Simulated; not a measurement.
# Br_F in Cs2SiF6 (Fm-3m), charge +1

One charge state (+1) of a substitutional impurity in Cs2SiF6 (Fm-3m), run in a cell of 36 host atoms with 1 F taken out and 1 Br put in.

Calculated with an electronic-structure code; plane-wave PAW DFT, PBEsol; relaxation and single points of a defect supercell at fixed charge in a uniform background.

Most raw output is cut from this account.

## Step 1: Set-up

The cell holds 36 atoms: 8 Cs, 4 Si, 23 F and 1 Br. Cell: a = 8.845 Å, b = 8.845 Å, c = 8.845 Å, α = 90.0°, β = 90.0°, γ = 90.0°. It derives from Cs2SiF6 (space group Fm-3m). Nearest the centre at fractional (0.500, 0.807, 0.500): Br16 at 0.00 Å, Si11 at 1.71 Å, F23 at 2.42 Å, F19 at 2.42 Å, F29 at 2.42 Å, F35 at 2.42 Å, Cs2 at 3.17 Å, Cs8 at 3.17 Å. The cell carries charge +1.

Known beforehand: the electronic dielectric constant, 2.06, and the static one, 5.66, from a response run on this crystal (DFPT, PBEsol) at that run's own cell.

The cell's shortest repeat is 8.8 Å.

The total moment is held at 1 μB.

## Step 2: Relaxation, PBEsol

Random displacements of about 0.08 Å break the site symmetry at the start, so that the relaxation can reach a distorted minimum if there is one. Forces are taken at one point at (¼, ¼, ¼). The cell holds 1 electron fewer than the neutral one, with a uniform background that keeps it neutral on the whole. The electron count is odd, so at least one spin is unpaired; this run locks the moment at 1 μB.

qp1_M1.relax/input.yaml

```yaml
crystal:
  lattice:
    - [8.845254, 0.0, 0.0]
    - [0.0, 8.845254, 0.0]
    - [0.0, 0.0, 8.845254]
  atoms:
    - { symbol: Cs, position: [0.25, 0.25, 0.75] }
    - { symbol: Cs, position: [0.25, 0.75, 0.25] }
    - { symbol: Cs, position: [0.75, 0.25, 0.25] }
    - { symbol: Cs, position: [0.75, 0.75, 0.75] }
    - { symbol: Cs, position: [0.25, 0.25, 0.25] }
    - { symbol: Cs, position: [0.25, 0.75, 0.75] }
    - { symbol: Cs, position: [0.75, 0.25, 0.75] }
    - { symbol: Cs, position: [0.75, 0.75, 0.25] }
[... 24 atom lines left out ...]
    - { symbol: F, position: [0.19307887, 0.0, 0.0] }
    - { symbol: F, position: [0.19307887, 0.5, 0.5] }
    - { symbol: F, position: [0.69307887, 0.0, 0.5] }
    - { symbol: F, position: [0.69307887, 0.5, 0.0] }
  supercell: [1, 1, 1]
  defects: [{ substitution: { at: 15, symbol: Br } }]
total_charge: 1
basis:
  ecutwfc: 420
  xc_grid: 2
hamiltonian:
  xc: pbesol
kpoints:
  mp_grid: { grid: [1, 1, 1], shift: [0.25, 0.25, 0.25] }
magnetization:
  spin_polarized: true
  initial_magnetization: 1
  spin_locking: { lock_magnetization: hard }
scf:
  occupations: { method: fixed }
  max_iter: 100
output:
  forces: true
  charged_corrections: { epsilon: 2.06, static_epsilon: 5.66 }
relax:
  f_tol: 0.02
  max_steps: 80
  random_displacement: { amplitude: 0.08, seed: 3943 }
checkpoint:
  write: "../qp1_M1.relax.run"
  compress: false
  write_wavefunctions: true
  write_every: 100000
```

Started as:

```
$ dft run input.yaml --threads 4 --pin off --max-ram 13189MiB --backend cpu --events-out ev --progress --plain --runs-dir out
```

Run time: 59 s. Hardware: 4 threads of Arm Neoverse V2, shared host; peak memory 1.3 GiB.

Residual by cycle:

cycle, log10 residual and a bar from the least value:
```
        1        1.8 ##############################
       10       -0.1 ###############
       19       -0.3 ##############
       28       -0.3 ##############
       37       -1.1 #######
       46       -0.3 #############
       55       -1.3 #####
       64       -1.7 ###
       73       -0.4 #############
       82       -0.2 ##############
       91       -0.7 ###########
      100       -2.0
```

After 100 cycles the residual stands at 0.0090, against 0.44 at cycle 51 and a least value of 0.0072. The cap of 100 cycles in the input ended the loop.

The program's message: “Error: did not converge after 100 iterations: dr2 = 9.01e-3 (threshold 1.00e-5), under the density mixer `msr1`, which `scf.mixing.algorithm: auto` chose by the deck's other keys (a typed `msr1` with …”

## Step 3: Relaxing the atoms

Run again with a Fermi–Dirac width of 0.01 eV in place of fixed occupations.

qp1_M1.relax_smeared/input.yaml, as its differences from qp1_M1.relax/input.yaml of step 2:

```diff
@@ -57,3 +57,3 @@
 scf:
-  occupations: { method: fixed }
+  occupations: { method: fermi_dirac, width: 0.01 }
   max_iter: 100
@@ -67,3 +67,3 @@
 checkpoint:
-  write: "../qp1_M1.relax.run"
+  write: "../qp1_M1.relax_smeared.run"
   compress: false
```

Wall time 2.8 min (4 threads); peak memory 1.5 GiB.

Relaxation path:

| step | energy less that of the first step (eV) | largest force component (eV/Å) |
| --- | --- | --- |
| 1 | 0.0000 | 20.1676 |
| 2 | -3.8277 | 6.3202 |
| 3 | -5.8243 | 2.3570 |
| 4 | -6.3774 | 1.1858 |
| 5 | -6.5448 | 0.8383 |
| 6 | -6.6664 | 0.5936 |
| 7 | -6.7315 | 0.4636 |
| 8 | -6.7837 | 0.2718 |
| 9 | -6.8263 | 0.1769 |
| 10 | -6.8380 | 0.1270 |
| 11 | -6.8375 | 0.1167 |
| 12 | -6.8425 | 0.0523 |
| 13 | -6.8426 | 0.0612 |
| 14 | -6.8445 | 0.0270 |
| 15 | -6.8447 | 0.0134 |

Relaxation step 11 was tried and not accepted.

The atoms that moved most (Å, from the sites as typed, ahead of the random displacement, the mean shift of all atoms taken out):

| atom | dx | dy | dz | length |
| --- | --- | --- | --- | --- |
| Br16 | 0.155 | -1.597 | 0.002 | 1.605 |
| F29 | 0.160 | -0.378 | -0.001 | 0.410 |
| Cs4 | 0.116 | 0.074 | 0.209 | 0.251 |
| Cs8 | 0.113 | 0.075 | -0.207 | 0.248 |
| F35 | -0.048 | -0.200 | 0.000 | 0.206 |
| Cs6 | -0.082 | 0.017 | 0.148 | 0.170 |
| Cs2 | -0.075 | 0.014 | -0.149 | 0.168 |
| Si9 | 0.049 | 0.156 | 0.001 | 0.164 |

The relaxed structure:

```xyz
36
Lattice="8.8453 0.0000 0.0000 0.0000 8.8453 0.0000 0.0000 0.0000 8.8453" Properties=species:S:1:pos:R:3 pbc="T T T"
Cs    2.1580    2.3453    6.6645
Cs    2.1447    6.6453    2.0643
Cs    6.6808    2.3088    2.1567
Cs    6.7586    6.7060    6.8458
Cs    2.1602    2.3406    2.1884
Cs    2.1382    6.6490    6.7846
Cs    6.6769    2.3062    6.6908
Cs    6.7560    6.7063    2.0066
Si    0.0580    0.1540    0.0038
Si   -0.0559    4.5569    4.4230
Si    4.4680    0.0998    4.4252
Si    4.4186    4.3865    0.0026
F    -0.0675    2.8539    4.4229
F     0.0622    7.2775    0.0043
F     4.4164    2.6772    0.0024
Br    4.5865    5.5381    4.4267
F     0.0521    0.1402    1.7078
F    -0.0755    4.5412    6.1270
F     4.4736   -0.1312    6.0734
F     4.4192    4.3743    1.6930
F     0.0528    0.1395    7.1449
F    -0.0644    4.5427    2.7192
F     4.4752   -0.1251    2.7763
F     4.4102    4.3743    7.1577
F     0.0441    1.8581    0.0031
F    -0.0939    6.2454    4.4240
F     4.3803    1.7228    4.4283
F     4.4181    6.0982    0.0024
F     2.8838   -0.3798    4.4237
F     2.6991    4.3988    0.0066
F     7.1940    0.1369    0.0036
F     7.0372    4.5172    4.4160
F     1.7597    0.1482    0.0037
F     1.6528    4.5608    4.4291
F     6.0909   -0.2026    4.4254
F     6.1348    4.3970   -0.0015
```

The largest force component ends at 0.0134 eV/Å, within the tolerance of 0.02 eV/Å. The energy fell by 6.84 eV, counted from the randomly displaced start.

Neighbours of Br16 at the end:

| atom | distance (Å) |
| --- | --- |
| F32 | 2.655 |
| F24 | 2.974 |
| F20 | 2.976 |
| F34 | 3.092 |
| F29 | 3.387 |
| Si11 | 3.409 |
| F35 | 3.450 |
| Cs8 | 3.454 |
| Cs4 | 3.455 |

Among the bonds that opened: Si11–Br16 1.71 to 3.41 Å.

## Step 4: Single point

This run also reports how far each state near the gap is spread, and the spin density at the nuclei.

qp1_M1.point/input.yaml

```yaml
crystal:
  checkpoint: "../qp1_M1.relax_smeared.run"
  host: checkpoint
total_charge: 1
basis:
  ecutwfc: 420
  xc_grid: 2
hamiltonian:
  xc: pbesol
kpoints:
  mp_grid: { grid: [1, 1, 1], shift: [0.25, 0.25, 0.25] }
magnetization:
  spin_polarized: true
  initial_magnetization: 1
  spin_locking: { lock_magnetization: hard }
scf:
  occupations: { method: fermi_dirac, width: 0.01 }
  max_iter: 100
output:
  forces: true
  eigenvalues: true
  charged_corrections:
    epsilon: 2.06
    static_epsilon: 5.66
    defect_position: [0.5, 0.806992, 0.5]
  eigenstates: { localisation: true }
  populations: true
  efg: {}
  band_densities: [{ bands: [v1, v1] }, { bands: [c1, c1] }]
  write_density: true
  write_potential: true
  volumetric_format: npy
  elf: true
checkpoint:
  read: "../qp1_M1.relax_smeared.run"
  write: "../qp1_M1.point.run"
  compress: false
  write_wavefunctions: false
  write_every: 100000
```

The job ended after 12 s (4 threads; peak memory 1.4 GiB).

States next to the filling edge at the first k-point, on the run's own zero (eigenstates.tsv). The participation number counts the atoms that a state is spread over, of 36; bands count from 0.

| spin | band | energy (eV) | occupation | participation | largest share on | share |
| --- | --- | --- | --- | --- | --- | --- |
| down | 121 | 1.188 | 1.00 | 4.3 | F33 | 0.25 |
| down | 122 | 1.265 | 1.00 | 4.4 | F15 | 0.26 |
| down | 123 | 1.269 | 1.00 | 4.4 | F36 | 0.25 |
| down | 124 | 1.326 | 1.00 | 4.5 | F15 | 0.26 |
| down | 125 | 1.968 | 1.00 | 1.5 | Br16 | 0.83 |
| down | 126 | 2.263 | 1.00 | 1.6 | Br16 | 0.78 |
| down | 127 | 2.525 | 0.00 | 1.6 | Br16 | 0.77 |
| down | 128 | 8.525 | 0.00 | 11.1 | Si11 | 0.21 |
| down | 129 | 9.502 | 0.00 | 25.3 | Si11 | 0.11 |
| down | 130 | 9.920 | 0.00 | 22.5 | F29 | 0.10 |
| down | 131 | 10.000 | 0.00 | 24.8 | F27 | 0.09 |
| up | 122 | 1.253 | 1.00 | 6.2 | F36 | 0.21 |
| up | 123 | 1.264 | 1.00 | 4.5 | F15 | 0.25 |
| up | 124 | 1.313 | 1.00 | 5.0 | F15 | 0.23 |
| up | 125 | 1.361 | 1.00 | 4.2 | Br16 | 0.45 |
| up | 126 | 1.671 | 1.00 | 1.5 | Br16 | 0.81 |
| up | 127 | 1.979 | 1.00 | 1.8 | Br16 | 0.74 |
| up | 128 | 8.505 | 0.00 | 10.9 | Si11 | 0.21 |
| up | 129 | 9.488 | 0.00 | 25.7 | Si11 | 0.10 |
| up | 130 | 9.915 | 0.00 | 22.6 | F29 | 0.10 |
| up | 131 | 9.992 | 0.00 | 24.8 | F27 | 0.09 |
| up | 132 | 10.161 | 0.00 | 25.8 | Cs4 | 0.07 |

Under PBEsol at one point at (¼, ¼, ¼), the highest filled state is spin down, spread over 2 of 36 atoms, and the lowest empty one, 0.26 eV above it, is spin down, spread over 2 of 36 atoms.

Valence electrons by atom (Löwdin), nearest atoms first, with the excess over far atoms of the same element, which can also hold differences between inequivalent host sites (the log counts sites from 0):

| atom | distance from the centre (Å) | electrons | excess |
| --- | --- | --- | --- |
| Br16 | 1.61 | 6.926 | - |
| Si11 | 1.81 | 2.147 | -0.050 |
| F29 | 2.03 | 7.485 | -0.046 |
| F35 | 2.25 | 7.481 | -0.049 |
| F19 | 2.28 | 7.493 | -0.037 |
| F23 | 2.28 | 7.493 | -0.037 |
| Cs2 | 3.32 | 8.108 | 0.014 |
| Cs6 | 3.32 | 8.106 | 0.011 |

The largest moments in the atoms' spheres: Br16 0.61, F32 0.08, F34 0.01, F13 0.01, Cs6 0.01, Cs2 0.01 μB.

Contact couplings A = (2/3) μ0 ge μB gN μN ρs / (2S h), for each element's most abundant magnetic isotope:

| atom | isotope | distance from the centre (Å) | contact spin density (e/Å³) | A (MHz) |
| --- | --- | --- | --- | --- |
| F32 | 19F | 3.70 | 0.525 | 327.5 |
| Br16 | 79Br | 1.61 | -0.700 | -116.5 |
| F34 | 19F | 3.78 | 0.108 | 67.2 |
| Cs6 | 133Cs | 3.32 | 0.151 | 13.2 |
| Cs2 | 133Cs | 3.32 | 0.148 | 12.9 |
| F24 | 19F | 3.89 | -0.0117 | -7.3 |
| F20 | 19F | 3.88 | -0.0109 | -6.8 |
| Cs8 | 133Cs | 3.39 | 0.0626 | 5.5 |
| F13 | 19F | 6.11 | 0.00811 | 5.1 |
| F29 | 19F | 2.03 | 0.00809 | 5.0 |

Spin density in the bc plane at fractional x = 0.500, through the centre, with atoms of Si and F and Br within 0.45 Å of it.

Ten even steps from '_' (-0.009 e/Å³) to '@' (0.078 e/Å³), each cell a mean:
```
..................................................
......................______......................
......................____........................
..................................................
..................................................
........................____..__________..........
..........................________________........
....................________________________....__
__................________________....________..__
..................____________..::::....________..
..................____________--##**--....________
..................____________--@@@@==....________
..................____________..****--....________
..................______________::::....________..
..................____________________________....
....................________________________....__
......................______________________....__
............................______________........
..........................__....______............
..................................................
..................................................
......................____........................
..................................................
..................................................
```
Columns run along b (8.8 Å), rows up along c (8.8 Å). Atoms in or near the plane, at fractional coordinates: Si at (0.01, 0.50), Si at (0.50, 0.00), F at (0.30, 0.00), Br at (0.63, 0.50), F at (0.99, 0.69), F at (0.49, 0.19), F at (0.99, 0.31), F at (0.49, 0.81), F at (0.19, 0.50), F at (0.69, 0.00).

Electrostatic potential energy in the bc plane at fractional x = 0.500, through the centre, with atoms of Si and F and Br within 0.45 Å of it. With pseudopotentials it is smooth inside the atoms' cores, unlike the true potential.

Values in eV, 13 rows by 16 columns, each cell a mean:
```
 10  10  10   7 -17 -20  -6 -33 -37 -10 -15 -21   4  10  10  10
 10  10  10   9   9   9   6 -15 -19   3   8   9   9   9   9  10
  8   9   9   8   8   9   5 -30 -34   1   9   9   9   9   9   7
-25   6   9   8   8   9   9   3   2   9   9   9   8   9   4 -28
-26   3   7   8   9   9  10  10   9   6   5   7   8   8   3 -27
-33 -13  -9 -14   4   9  10   9   1 -28 -35  -9   6   7   0 -21
-48 -29 -30 -38  -6   9  10   8  -7 -46 -49 -26   5   6  -5 -40
-22  -5   1  -2   8   9   9   9   5 -14 -20  -1   7   7   3 -14
-32   3   8   8   8   9  10  10   9   8   8   8   8   9   2 -34
-14   7   9   8   8   9   9  -7 -10   8   9   9   8   9   6 -16
  9   9   9   9   9   9   5 -31 -36   1   9   9   9   9   9   9
 10  10  10  10   7   5   4 -12 -16   2   6   6   9  10  10  10
 10  10  10   6 -28 -32 -12 -42 -45 -16 -26 -33   0  10  10  10
```
Columns run along b (8.8 Å; values clipped at the 3rd and 97th percentile), rows up along c (8.8 Å). Atoms in or near the plane, at fractional coordinates: Si at (0.01, 0.50), Si at (0.50, 0.00), F at (0.30, 0.00), Br at (0.63, 0.50), F at (0.99, 0.69), F at (0.49, 0.19), F at (0.99, 0.31), F at (0.49, 0.81), F at (0.19, 0.50), F at (0.69, 0.00).

ELF in the bc plane at fractional x = 0.500, through the centre, with atoms of Si and F and Br within 0.45 Å of it. It is the smooth field of the valence electrons, not physical close to the nuclei.

Ten even steps from '_' (0.00) to '@' (0.92), each cell a mean:
```
________--##%%####%%++......--##%%##%%%%==..______
________..++##%%##++::--++==::--##%%%%**::________
__________::====--..--##%%##==..::====::__________
..________________..**%%######::________________..
++--..____________--%%%%**##%%==____________..--++
%%##==____________::##%%%%%%##--__________..==##%%
%%%%**..__________..==**##**--____________::**%%%%
**%%++..______________....____..----..____::##%%**
%%##--__..::..__________..--**%%%%%%**::__..++%%%%
##==::--**##**--______::**%%@@@@@@@@%%++____::++##
::..==##%%%%%%**..____++%%@@@@++++@@@@##::__..::--
::..**%%****%%##::____**@@@@##____**@@%%--__....__
....++%%####%%**::____**@@@@%%::--%%@@%%::__......
++--::++##%%##++..____==##@@@@@@@@@@@@**..__..==++
%%**::..--++--..________--**%%@@@@@@##--____==##%%
##%%==______________________::++****--____..**%%##
##%%**..____________::====--..____________::##%%##
%%%%++..__________::**%%%%%%**::__________..++%%%%
##++::____________--%%%%##%%%%==____________::++##
--::______________::##%%**##%%--______________..--
____________::::..__==##%%%%**....::::..__________
________..==**##**::::++##**::::++####++..________
________::**%%%%%%##--..::..::**%%%%%%##--..______
________--##%%****%%**..::..++%%##**%%%%==..______
```
Columns run along b (8.8 Å), rows up along c (8.8 Å). Atoms in or near the plane, at fractional coordinates: Si at (0.01, 0.50), Si at (0.50, 0.00), F at (0.30, 0.00), Br at (0.63, 0.50), F at (0.99, 0.69), F at (0.49, 0.19), F at (0.99, 0.31), F at (0.49, 0.81), F at (0.19, 0.50), F at (0.69, 0.00).

## Step 5: A series in k-mesh

qp1_M1.s0/input.yaml

```yaml
crystal:
  checkpoint: "../qp1_M1.relax_smeared.run"
  host: checkpoint
total_charge: 1
basis:
  ecutwfc: 420
  xc_grid: 2
hamiltonian:
  xc: pbesol
kpoints:
  mp_grid: { grid: [1, 1, 1] }
magnetization:
  spin_polarized: true
  initial_magnetization: 1
  spin_locking: { lock_magnetization: hard }
scf:
  occupations: { method: fermi_dirac, width: 0.01 }
  max_iter: 100
output:
  forces: true
  eigenvalues: true
  charged_corrections:
    epsilon: 2.06
    static_epsilon: 5.66
    defect_position: [0.5, 0.806992, 0.5]
checkpoint:
  read: "../qp1_M1.relax_smeared.run"
  write: "../qp1_M1.s0.run"
  compress: false
  write_wavefunctions: false
  write_every: 100000
```

Single points on the same structure, on Arm Neoverse V2, shared host:

| setting | threads | energy less the last (eV) | largest force (eV/Å) | SCF cycles | time | peak memory (GiB) |
| --- | --- | --- | --- | --- | --- | --- |
| 1x1x1 Gamma | 4 | 0.0799 | 0.034 | 9 | 8.2 s | 0.99 |
| 1x1x1 zone corner | 4 | 0.0072 | 0.039 | 9 | 7.7 s | 1.3 |
| 2x2x2 Gamma | 4 | 0.0025 | 0.013 | 8 | 46 s | 3.1 |
| 2x2x2 shifted | 4 | -0.0009 | 0.014 | 9 | 53 s | 2.5 |
| 3x3x3 Gamma | 4 | 0.0000 | 0.013 | 9 | 3.1 min | 3.7 |

From the caveats of place-levels on the PBEsol run of this state at one point at (¼, ¼, ¼), each cut to its opening words:

- charge +1 (1 μB): its alignment with the host at atomic sites is doubtful: the mean over the far sites moves by +0.0804 eV from their farther parts to their nearer, more than [...]
- charge +1 (1 μB): its displacements don't fall off away from the defect: farther atoms stand 0.091 Å off the host's places

## Step 6: Results

| Property | Result |
| --- | --- |
| charge | +1 |
| total moment | 1.00 μB, locked in the input |
| energy gained in the first finished relaxation of this state as set up | 6.84 eV, from the randomly displaced start |
| largest displacement from the ideal sites | 1.60 Å |
| neighbours of Br16 | F 2.65, F 2.97, F 2.98, F 3.09, F 3.39, Si 3.41, F 3.45, Cs 3.45, Cs 3.45 Å |
| correction by place-levels, image charge and alignment (PBEsol) | 0.62 eV |
| move of Br16 off its site | 1.60 Å |
| highest filled state at the first k-point | spin down, spread over 2 of 36 atoms |
| lowest empty state at the first k-point | 0.26 eV above it, spin down, spread over 2 of 36 atoms |
| largest moment in an atom's sphere | 0.61 μB on Br16 |
| largest contact hyperfine coupling | 328 MHz (19F, F32) |

In words: At charge +1 the cell relaxes by 6.84 eV from its start (a figure that depends in part on that start) in its first finished relaxation; after the last one (PBEsol) atoms stand up to 1.60 Å from the ideal sites; at the first k-point the highest filled state is spread over 2 of 36 atoms and the lowest empty one lies 0.26 eV above it. place-levels (PBEsol) holds charge +1 at 1 μB, and puts (+1/0) at 0.94 eV above the valence top, with a gap of 7.21 eV. The energy fell by 6.845 eV from the randomly displaced start; against the sites as typed, Br16 ends farthest off, by 1.60 Å, once the mean shift is taken out. Br16 ends 1.61 Å from where it was put, so the defect's name tells the start alone. Against a neutral run at the same places, place-levels reads the difference in charge as narrow (1.46 Å where it is widest against the cell, wide from 1.53 Å); the carrier so read can be that of either run. Fixed occupations did not converge here, and a width of 0.01 eV did. What this leaves open: one k-point off the zone centre stands for the whole zone; the images are only 8.8 Å apart; PBEsol makes the gap too small and tends to spread out bound carriers; spin–orbit coupling, which can matter with heavy atoms, is left out.

[Logs are printed without paths, hosts, clocks, repeated set-up lines and the standing remarks that a program may print on its own settings, such as how far it seeks lower states.]

[Hosts, paths, dates, database ids (printed as entryN), source tags and the programs' standing remarks are cut or masked in the printed files.]

[A defect's name tells the site on which it was built; relaxed atoms can leave that site.]

[For some hosts the program warned that the k-mesh of the response run may be too coarse for force constants and the static dielectric constant; such warnings are not shown here.]
